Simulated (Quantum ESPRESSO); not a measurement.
# EuS: the choice of form of the Hubbard term, part 2 of 2

Aim: see how far moments and order energies of EuS move with the form of the Hubbard term, and what each rung costs.

Quantum ESPRESSO 7.5; PBE with U = 6 eV on Eu f (atomic projectors); plane waves with SSSP 1.3 efficiency PBE potentials, no spin-orbit coupling (settings of the first rung).

So far, largest spin moment in the atom's sphere (μB): step 2 (rung 1, start ferro +) 6.85; step 3 (rung 1, start antiferro q=(0,1/2,1/2) +-) 6.84; step 4 (rung 2, start ferro +) 6.85; step 5 (rung 2, start antiferro q=(0,1/2,1/2) +-) 6.84; step 6 (rung 3, start ferro +) 6.84.

The database entry behind the starting cell differs from later determinations by our own check (0.1 to 0.3 % short, probably kX units), so it need not match the best structure at ambient conditions.

## (7) Rung 3, start antiferro q=(0,1/2,1/2) +-

Level of this step: PBE with U = 6 eV on Eu f (ortho-atomic projectors); plane waves with SSSP 1.3 efficiency PBE potentials, no spin-orbit coupling (Quantum ESPRESSO).

pw.in

```
&CONTROL
  calculation = 'scf'
  prefix = 'pwscf'
  outdir = './tmp'
  pseudo_dir = './pseudo'
  disk_io = 'nowf'
/
&SYSTEM
  ibrav = 0
  nat = 4
  ntyp = 3
  ecutwfc = 50
  ecutrho = 400
  nbnd = 32
  occupations = 'smearing'
  smearing = 'fd'
  degauss = 0.00367493
  nspin = 2
  starting_magnetization(1) = 0.4118
  starting_magnetization(2) = -0.4118
  starting_magnetization(3) = 0
/
&ELECTRONS
  conv_thr = 8d-09
  electron_maxstep = 150
  mixing_beta = 0.3
/
ATOMIC_SPECIES
Eu1   151.9640 Eu.paw.z_17.atompaw.wentzcovitch.v1.2.upf
Eu2   151.9640 Eu.paw.z_17.atompaw.wentzcovitch.v1.2.upf
S      32.0600 s_pbe_v1.4.uspp.F.UPF
CELL_PARAMETERS bohr
   0.0000000000    5.6285492622    5.6285492622
  11.2570985244    0.0000000000   11.2570985244
  11.2570985244    5.6285492622    5.6285492622
ATOMIC_POSITIONS crystal
Eu1     0.0000000000    0.0000000000    0.0000000000
Eu2     0.0000000000    0.5000000000    0.0000000000
S       0.5000000000    0.0000000000    0.5000000000
S       0.5000000000    0.5000000000    0.5000000000
K_POINTS automatic
6 3 6 0 0 0
HUBBARD {ortho-atomic}
U Eu1-4f 6.0000
U Eu2-4f 6.0000
```

Run with:

```sh
OMP_NUM_THREADS=1 mpirun -n 2 pw.x -nk 2 -in pw.in > pw.out
```

Output:

```text
     [... lines left out ...]
Program PWSCF v.7.5 starts
     [... lines left out ...]
     number of atoms/cell      =            4
     [... lines left out ...]
     number of electrons       =        46.00
     number of Kohn-Sham states=           32
     kinetic-energy cutoff     =      50.0000  Ry
     charge density cutoff     =     400.0000  Ry
     scf convergence threshold =      8.0E-09
     [... lines left out ...]
     16 Sym. Ops., with inversion, found
     [... lines left out ...]
     number of k points=    20  Fermi-Dirac smearing, width (Ry)=  0.0037
     [... lines left out ...]
     iteration # 15     ecut=    50.00 Ry     beta= 0.30
     [... lines left out ...]
     Magnetic moment per site  (integrated on atomic sphere of radius R)
     atom   1 (R=0.292)  charge= 14.6754  magn=  6.8305
     atom   2 (R=0.292)  charge= 14.6754  magn= -6.8305
     atom   3 (R=0.292)  charge=  5.5171  magn=  0.0242
     atom   4 (R=0.292)  charge=  5.5171  magn= -0.0242
     [... lines left out ...]
     Tr[ns(  1)] (up, down, total) =   6.89873  0.01761  6.91634
     [... lines left out ...]
     Tr[ns(  2)] (up, down, total) =   0.01761  6.89873  6.91634
     [... lines left out ...]
     the Fermi energy is     9.5512 ev
!    total energy              =   -1333.82665741 Ry
     estimated scf accuracy    <          1.6E-09 Ry
     smearing contrib. (-TS)   =      -0.00000079 Ry
     [... lines left out ...]
     total magnetization       =    -0.00 Bohr mag/cell
     absolute magnetization    =    14.09 Bohr mag/cell
     convergence has been achieved in  15 iterations
```

Elapsed: 4.7 min, on 2 MPI ranks of Intel Xeon Platinum 8259CL at 2.50GHz (Skylake/Cascade Lake), shared host; peak memory 1.3 GiB.

This step gave:

| Item | Value |
| --- | --- |
| magnetization | 0 μB |
| final state | antiferromagnetic |
| largest moment | 6.830 μB |

## (8) Rung 4, start ferro +

pw.in

```
&CONTROL
  calculation = 'scf'
  prefix = 'pwscf'
  outdir = './tmp'
  pseudo_dir = './pseudo'
  disk_io = 'nowf'
/
&SYSTEM
  ibrav = 0
  nat = 2
  ntyp = 2
  ecutwfc = 50
  ecutrho = 400
  nbnd = 22
  occupations = 'smearing'
  smearing = 'fd'
  degauss = 0.00367493
  nspin = 2
  starting_magnetization(1) = 0.4118
  starting_magnetization(2) = 0
/
&ELECTRONS
  conv_thr = 4d-09
  electron_maxstep = 150
  mixing_beta = 0.3
/
ATOMIC_SPECIES
Eu    151.9640 Eu.paw.z_17.atompaw.wentzcovitch.v1.2.upf
S      32.0600 s_pbe_v1.4.uspp.F.UPF
CELL_PARAMETERS bohr
   0.0000000000    5.6285492622    5.6285492622
   5.6285492622    0.0000000000    5.6285492622
   5.6285492622    5.6285492622    0.0000000000
ATOMIC_POSITIONS crystal
Eu      0.0000000000    0.0000000000    0.0000000000
S       0.5000000000    0.5000000000    0.5000000000
K_POINTS automatic
6 6 6 0 0 0
HUBBARD {atomic}
U Eu-4f 6.7000
J0 Eu-4f 0.7000
```

Output:

```text
     [... lines left out ...]
Program PWSCF v.7.5 starts
     [... lines left out ...]
     number of atoms/cell      =            2
     [... lines left out ...]
     number of electrons       =        23.00
     number of Kohn-Sham states=           22
     kinetic-energy cutoff     =      50.0000  Ry
     charge density cutoff     =     400.0000  Ry
     scf convergence threshold =      4.0E-09
     [... lines left out ...]
     48 Sym. Ops., with inversion, found
     [... lines left out ...]
     number of k points=    16  Fermi-Dirac smearing, width (Ry)=  0.0037
     [... lines left out ...]
     iteration # 15     ecut=    50.00 Ry     beta= 0.30
     [... lines left out ...]
     Magnetic moment per site  (integrated on atomic sphere of radius R)
     atom   1 (R=0.292)  charge= 14.6826  magn=  6.8529
     atom   2 (R=0.292)  charge=  5.5181  magn= -0.0667
     [... lines left out ...]
     Tr[ns(  1)] (up, down, total) =   6.92995  0.01257  6.94252
     [... lines left out ...]
     the Fermi energy is     9.5816 ev
!    total energy              =    -666.92300266 Ry
     estimated scf accuracy    <          1.4E-09 Ry
     smearing contrib. (-TS)   =      -0.00002042 Ry
     [... lines left out ...]
     total magnetization       =     7.00 Bohr mag/cell
     absolute magnetization    =     7.14 Bohr mag/cell
     convergence has been achieved in  15 iterations
```

Wall time 68 s (2 MPI ranks); peak memory 0.63 GiB; 2.3 min of CPU time.

This step gave:

```
magnetization  : 7 μB
final state    : ferromagnetic
largest moment : 6.853 μB
```

## (9) Rung 4, start antiferro q=(0,1/2,1/2) +-

pw.in

```
&CONTROL
  calculation = 'scf'
  prefix = 'pwscf'
  outdir = './tmp'
  pseudo_dir = './pseudo'
  disk_io = 'nowf'
/
&SYSTEM
  ibrav = 0
  nat = 4
  ntyp = 3
  ecutwfc = 50
  ecutrho = 400
  nbnd = 32
  occupations = 'smearing'
  smearing = 'fd'
  degauss = 0.00367493
  nspin = 2
  starting_magnetization(1) = 0.4118
  starting_magnetization(2) = -0.4118
  starting_magnetization(3) = 0
/
&ELECTRONS
  conv_thr = 8d-09
  electron_maxstep = 150
  mixing_beta = 0.3
/
ATOMIC_SPECIES
Eu1   151.9640 Eu.paw.z_17.atompaw.wentzcovitch.v1.2.upf
Eu2   151.9640 Eu.paw.z_17.atompaw.wentzcovitch.v1.2.upf
S      32.0600 s_pbe_v1.4.uspp.F.UPF
CELL_PARAMETERS bohr
   0.0000000000    5.6285492622    5.6285492622
  11.2570985244    0.0000000000   11.2570985244
  11.2570985244    5.6285492622    5.6285492622
ATOMIC_POSITIONS crystal
Eu1     0.0000000000    0.0000000000    0.0000000000
Eu2     0.0000000000    0.5000000000    0.0000000000
S       0.5000000000    0.0000000000    0.5000000000
S       0.5000000000    0.5000000000    0.5000000000
K_POINTS automatic
6 3 6 0 0 0
HUBBARD {atomic}
U Eu1-4f 6.7000
J0 Eu1-4f 0.7000
U Eu2-4f 6.7000
J0 Eu2-4f 0.7000
```

Output:

```text
     [... lines left out ...]
Program PWSCF v.7.5 starts
     [... lines left out ...]
     number of atoms/cell      =            4
     [... lines left out ...]
     number of electrons       =        46.00
     number of Kohn-Sham states=           32
     kinetic-energy cutoff     =      50.0000  Ry
     charge density cutoff     =     400.0000  Ry
     scf convergence threshold =      8.0E-09
     [... lines left out ...]
     16 Sym. Ops., with inversion, found
     [... lines left out ...]
     number of k points=    20  Fermi-Dirac smearing, width (Ry)=  0.0037
     [... lines left out ...]
     iteration # 15     ecut=    50.00 Ry     beta= 0.30
     [... lines left out ...]
     Magnetic moment per site  (integrated on atomic sphere of radius R)
     atom   1 (R=0.292)  charge= 14.6842  magn=  6.8453
     atom   2 (R=0.292)  charge= 14.6842  magn= -6.8453
     atom   3 (R=0.292)  charge=  5.5188  magn=  0.0240
     atom   4 (R=0.292)  charge=  5.5188  magn= -0.0240
     [... lines left out ...]
     Tr[ns(  1)] (up, down, total) =   6.93398  0.01264  6.94661
     [... lines left out ...]
     Tr[ns(  2)] (up, down, total) =   0.01264  6.93398  6.94661
     [... lines left out ...]
     the Fermi energy is     9.6058 ev
!    total energy              =   -1333.84459309 Ry
     estimated scf accuracy    <          4.4E-09 Ry
     smearing contrib. (-TS)   =      -0.00000170 Ry
     [... lines left out ...]
     total magnetization       =    -0.00 Bohr mag/cell
     absolute magnetization    =    14.09 Bohr mag/cell
     convergence has been achieved in  15 iterations
```

The job ended after 4.6 min (2 MPI ranks; peak memory 1.3 GiB; 9.2 min of CPU time).

Numbers from this step:

- magnetization: 0 μB
- final state: antiferromagnetic
- largest moment: 6.845 μB

## (10) Rung 5, start ferro +

pw.in

```
&CONTROL
  calculation = 'scf'
  prefix = 'pwscf'
  outdir = './tmp'
  pseudo_dir = './pseudo'
  disk_io = 'nowf'
/
&SYSTEM
  ibrav = 0
  nat = 2
  ntyp = 2
  ecutwfc = 50
  ecutrho = 400
  nbnd = 22
  occupations = 'smearing'
  smearing = 'fd'
  degauss = 0.00367493
  nspin = 2
  starting_magnetization(1) = 0.4118
  starting_magnetization(2) = 0
/
&ELECTRONS
  conv_thr = 4d-09
  electron_maxstep = 150
  mixing_beta = 0.3
/
ATOMIC_SPECIES
Eu    151.9640 Eu.paw.z_17.atompaw.wentzcovitch.v1.2.upf
S      32.0600 s_pbe_v1.4.uspp.F.UPF
CELL_PARAMETERS bohr
   0.0000000000    5.6285492622    5.6285492622
   5.6285492622    0.0000000000    5.6285492622
   5.6285492622    5.6285492622    0.0000000000
ATOMIC_POSITIONS crystal
Eu      0.0000000000    0.0000000000    0.0000000000
S       0.5000000000    0.5000000000    0.5000000000
K_POINTS automatic
6 6 6 0 0 0
HUBBARD {atomic}
U Eu-4f 6.7000
J Eu-4f 0.7000
```

Output:

```text
     [... lines left out ...]
Program PWSCF v.7.5 starts
     [... lines left out ...]
     number of atoms/cell      =            2
     [... lines left out ...]
     number of electrons       =        23.00
     number of Kohn-Sham states=           22
     kinetic-energy cutoff     =      50.0000  Ry
     charge density cutoff     =     400.0000  Ry
     scf convergence threshold =      4.0E-09
     [... lines left out ...]
     48 Sym. Ops., with inversion, found
     [... lines left out ...]
     number of k points=    16  Fermi-Dirac smearing, width (Ry)=  0.0037
     [... lines left out ...]
     iteration # 13     ecut=    50.00 Ry     beta= 0.30
     [... lines left out ...]
     Magnetic moment per site  (integrated on atomic sphere of radius R)
     atom   1 (R=0.292)  charge= 14.6829  magn=  6.8523
     atom   2 (R=0.292)  charge=  5.5180  magn= -0.0661
     [... lines left out ...]
     Tr[ns(  1)] (up, down, total) =   6.92989  0.01392  6.94381
     [... lines left out ...]
     the Fermi energy is     9.5820 ev
!    total energy              =    -666.92367652 Ry
     estimated scf accuracy    <          5.7E-10 Ry
     smearing contrib. (-TS)   =      -0.00002045 Ry
     [... lines left out ...]
     total magnetization       =     7.00 Bohr mag/cell
     absolute magnetization    =     7.14 Bohr mag/cell
     convergence has been achieved in  13 iterations
```

The job ended after 60 s (2 MPI ranks; peak memory 0.58 GiB).

Numbers from this step:

```
magnetization  : 7 μB
final state    : ferromagnetic
largest moment : 6.852 μB
```

## (11) Rung 5, start antiferro q=(0,1/2,1/2) +-

pw.in

```
&CONTROL
  calculation = 'scf'
  prefix = 'pwscf'
  outdir = './tmp'
  pseudo_dir = './pseudo'
  disk_io = 'nowf'
/
&SYSTEM
  ibrav = 0
  nat = 4
  ntyp = 3
  ecutwfc = 50
  ecutrho = 400
  nbnd = 32
  occupations = 'smearing'
  smearing = 'fd'
  degauss = 0.00367493
  nspin = 2
  starting_magnetization(1) = 0.4118
  starting_magnetization(2) = -0.4118
  starting_magnetization(3) = 0
/
&ELECTRONS
  conv_thr = 8d-09
  electron_maxstep = 150
  mixing_beta = 0.3
/
ATOMIC_SPECIES
Eu1   151.9640 Eu.paw.z_17.atompaw.wentzcovitch.v1.2.upf
Eu2   151.9640 Eu.paw.z_17.atompaw.wentzcovitch.v1.2.upf
S      32.0600 s_pbe_v1.4.uspp.F.UPF
CELL_PARAMETERS bohr
   0.0000000000    5.6285492622    5.6285492622
  11.2570985244    0.0000000000   11.2570985244
  11.2570985244    5.6285492622    5.6285492622
ATOMIC_POSITIONS crystal
Eu1     0.0000000000    0.0000000000    0.0000000000
Eu2     0.0000000000    0.5000000000    0.0000000000
S       0.5000000000    0.0000000000    0.5000000000
S       0.5000000000    0.5000000000    0.5000000000
K_POINTS automatic
6 3 6 0 0 0
HUBBARD {atomic}
U Eu1-4f 6.7000
J Eu1-4f 0.7000
U Eu2-4f 6.7000
J Eu2-4f 0.7000
```

Output:

```text
     [... lines left out ...]
Program PWSCF v.7.5 starts
     [... lines left out ...]
     number of atoms/cell      =            4
     [... lines left out ...]
     number of electrons       =        46.00
     number of Kohn-Sham states=           32
     kinetic-energy cutoff     =      50.0000  Ry
     charge density cutoff     =     400.0000  Ry
     scf convergence threshold =      8.0E-09
     [... lines left out ...]
     16 Sym. Ops., with inversion, found
     [... lines left out ...]
     number of k points=    20  Fermi-Dirac smearing, width (Ry)=  0.0037
     [... lines left out ...]
     iteration # 16     ecut=    50.00 Ry     beta= 0.30
     [... lines left out ...]
     Magnetic moment per site  (integrated on atomic sphere of radius R)
     atom   1 (R=0.292)  charge= 14.6844  magn=  6.8445
     atom   2 (R=0.292)  charge= 14.6844  magn= -6.8445
     atom   3 (R=0.292)  charge=  5.5186  magn=  0.0238
     atom   4 (R=0.292)  charge=  5.5186  magn= -0.0238
     [... lines left out ...]
     Tr[ns(  1)] (up, down, total) =   6.93391  0.01401  6.94793
     [... lines left out ...]
     Tr[ns(  2)] (up, down, total) =   0.01401  6.93391  6.94793
     [... lines left out ...]
     the Fermi energy is     9.6054 ev
!    total energy              =   -1333.84594967 Ry
     estimated scf accuracy    <          7.4E-11 Ry
     smearing contrib. (-TS)   =      -0.00000168 Ry
     [... lines left out ...]
     total magnetization       =     0.00 Bohr mag/cell
     absolute magnetization    =    14.09 Bohr mag/cell
     convergence has been achieved in  16 iterations
```

Wall time 4.9 min (2 MPI ranks); peak memory 1.3 GiB.

This step gave:

- magnetization: 0 μB
- final state: antiferromagnetic
- largest moment: 6.845 μB

## (12) Side by side

Ladder, by row:

```tsv
rung	U	state from the first start	state from the second start	second less first (meV a seeded atom)	moment, first (μB)	moment, second (μB)	CPU time (s)
1	Eu f U 6.0 Dudarev atomic	ferromagnetic	antiferromagnetic	9.544	6.852	6.845	671.4
2	Eu f U 6.0 Dudarev norm-atomic	ferromagnetic	antiferromagnetic	9.554	6.852	6.844	600
3	Eu f U 6.0 Dudarev ortho-atomic	ferromagnetic	antiferromagnetic	10.32	6.839	6.83	684.2
4	Eu f U 6.7 J 0.7 with J0 atomic	ferromagnetic	antiferromagnetic	9.607	6.853	6.845	690.6
5	Eu f U 6.7 J 0.7 Liechtenstein atomic	ferromagnetic	antiferromagnetic	9.547	6.852	6.845	708.9
```

## (13) What came out

| Quantity | Value |
| --- | --- |
| range of the largest moment, first start | 6.84 to 6.85 μB; second start 6.83 to 6.85 μB |
| range of CPU time | 10 min to 12 min |
| range of the energy difference | 9.54 to 10.3 meV a seeded atom |

**Reading.** At one U the projectors alone (rungs 1, 2 and 3) move the moment of the first start from 6.839 to 6.852 μB and the difference from 9.54 to 10.3 meV. The last rungs raise U by J and add J in two forms, which give 6.85 and 6.85 μB. The 4f shell is half filled, so the spin-only picture is fair.

[Logs and program files are shortened in this print: banners, set-up blocks, solver, clock and traceback lines can be left out without a mark of their own.]

[Logs are printed without paths, hosts, clocks, repeated set-up lines and the standing remarks that a program may print on its own settings, such as how far it seeks lower states.]

[Hosts, paths, dates, database ids (printed as entryN), source tags and the programs' standing remarks are cut or masked in the printed files.]

[Where a cell is said to come from a database of computed structures, the database is the Materials Project.]
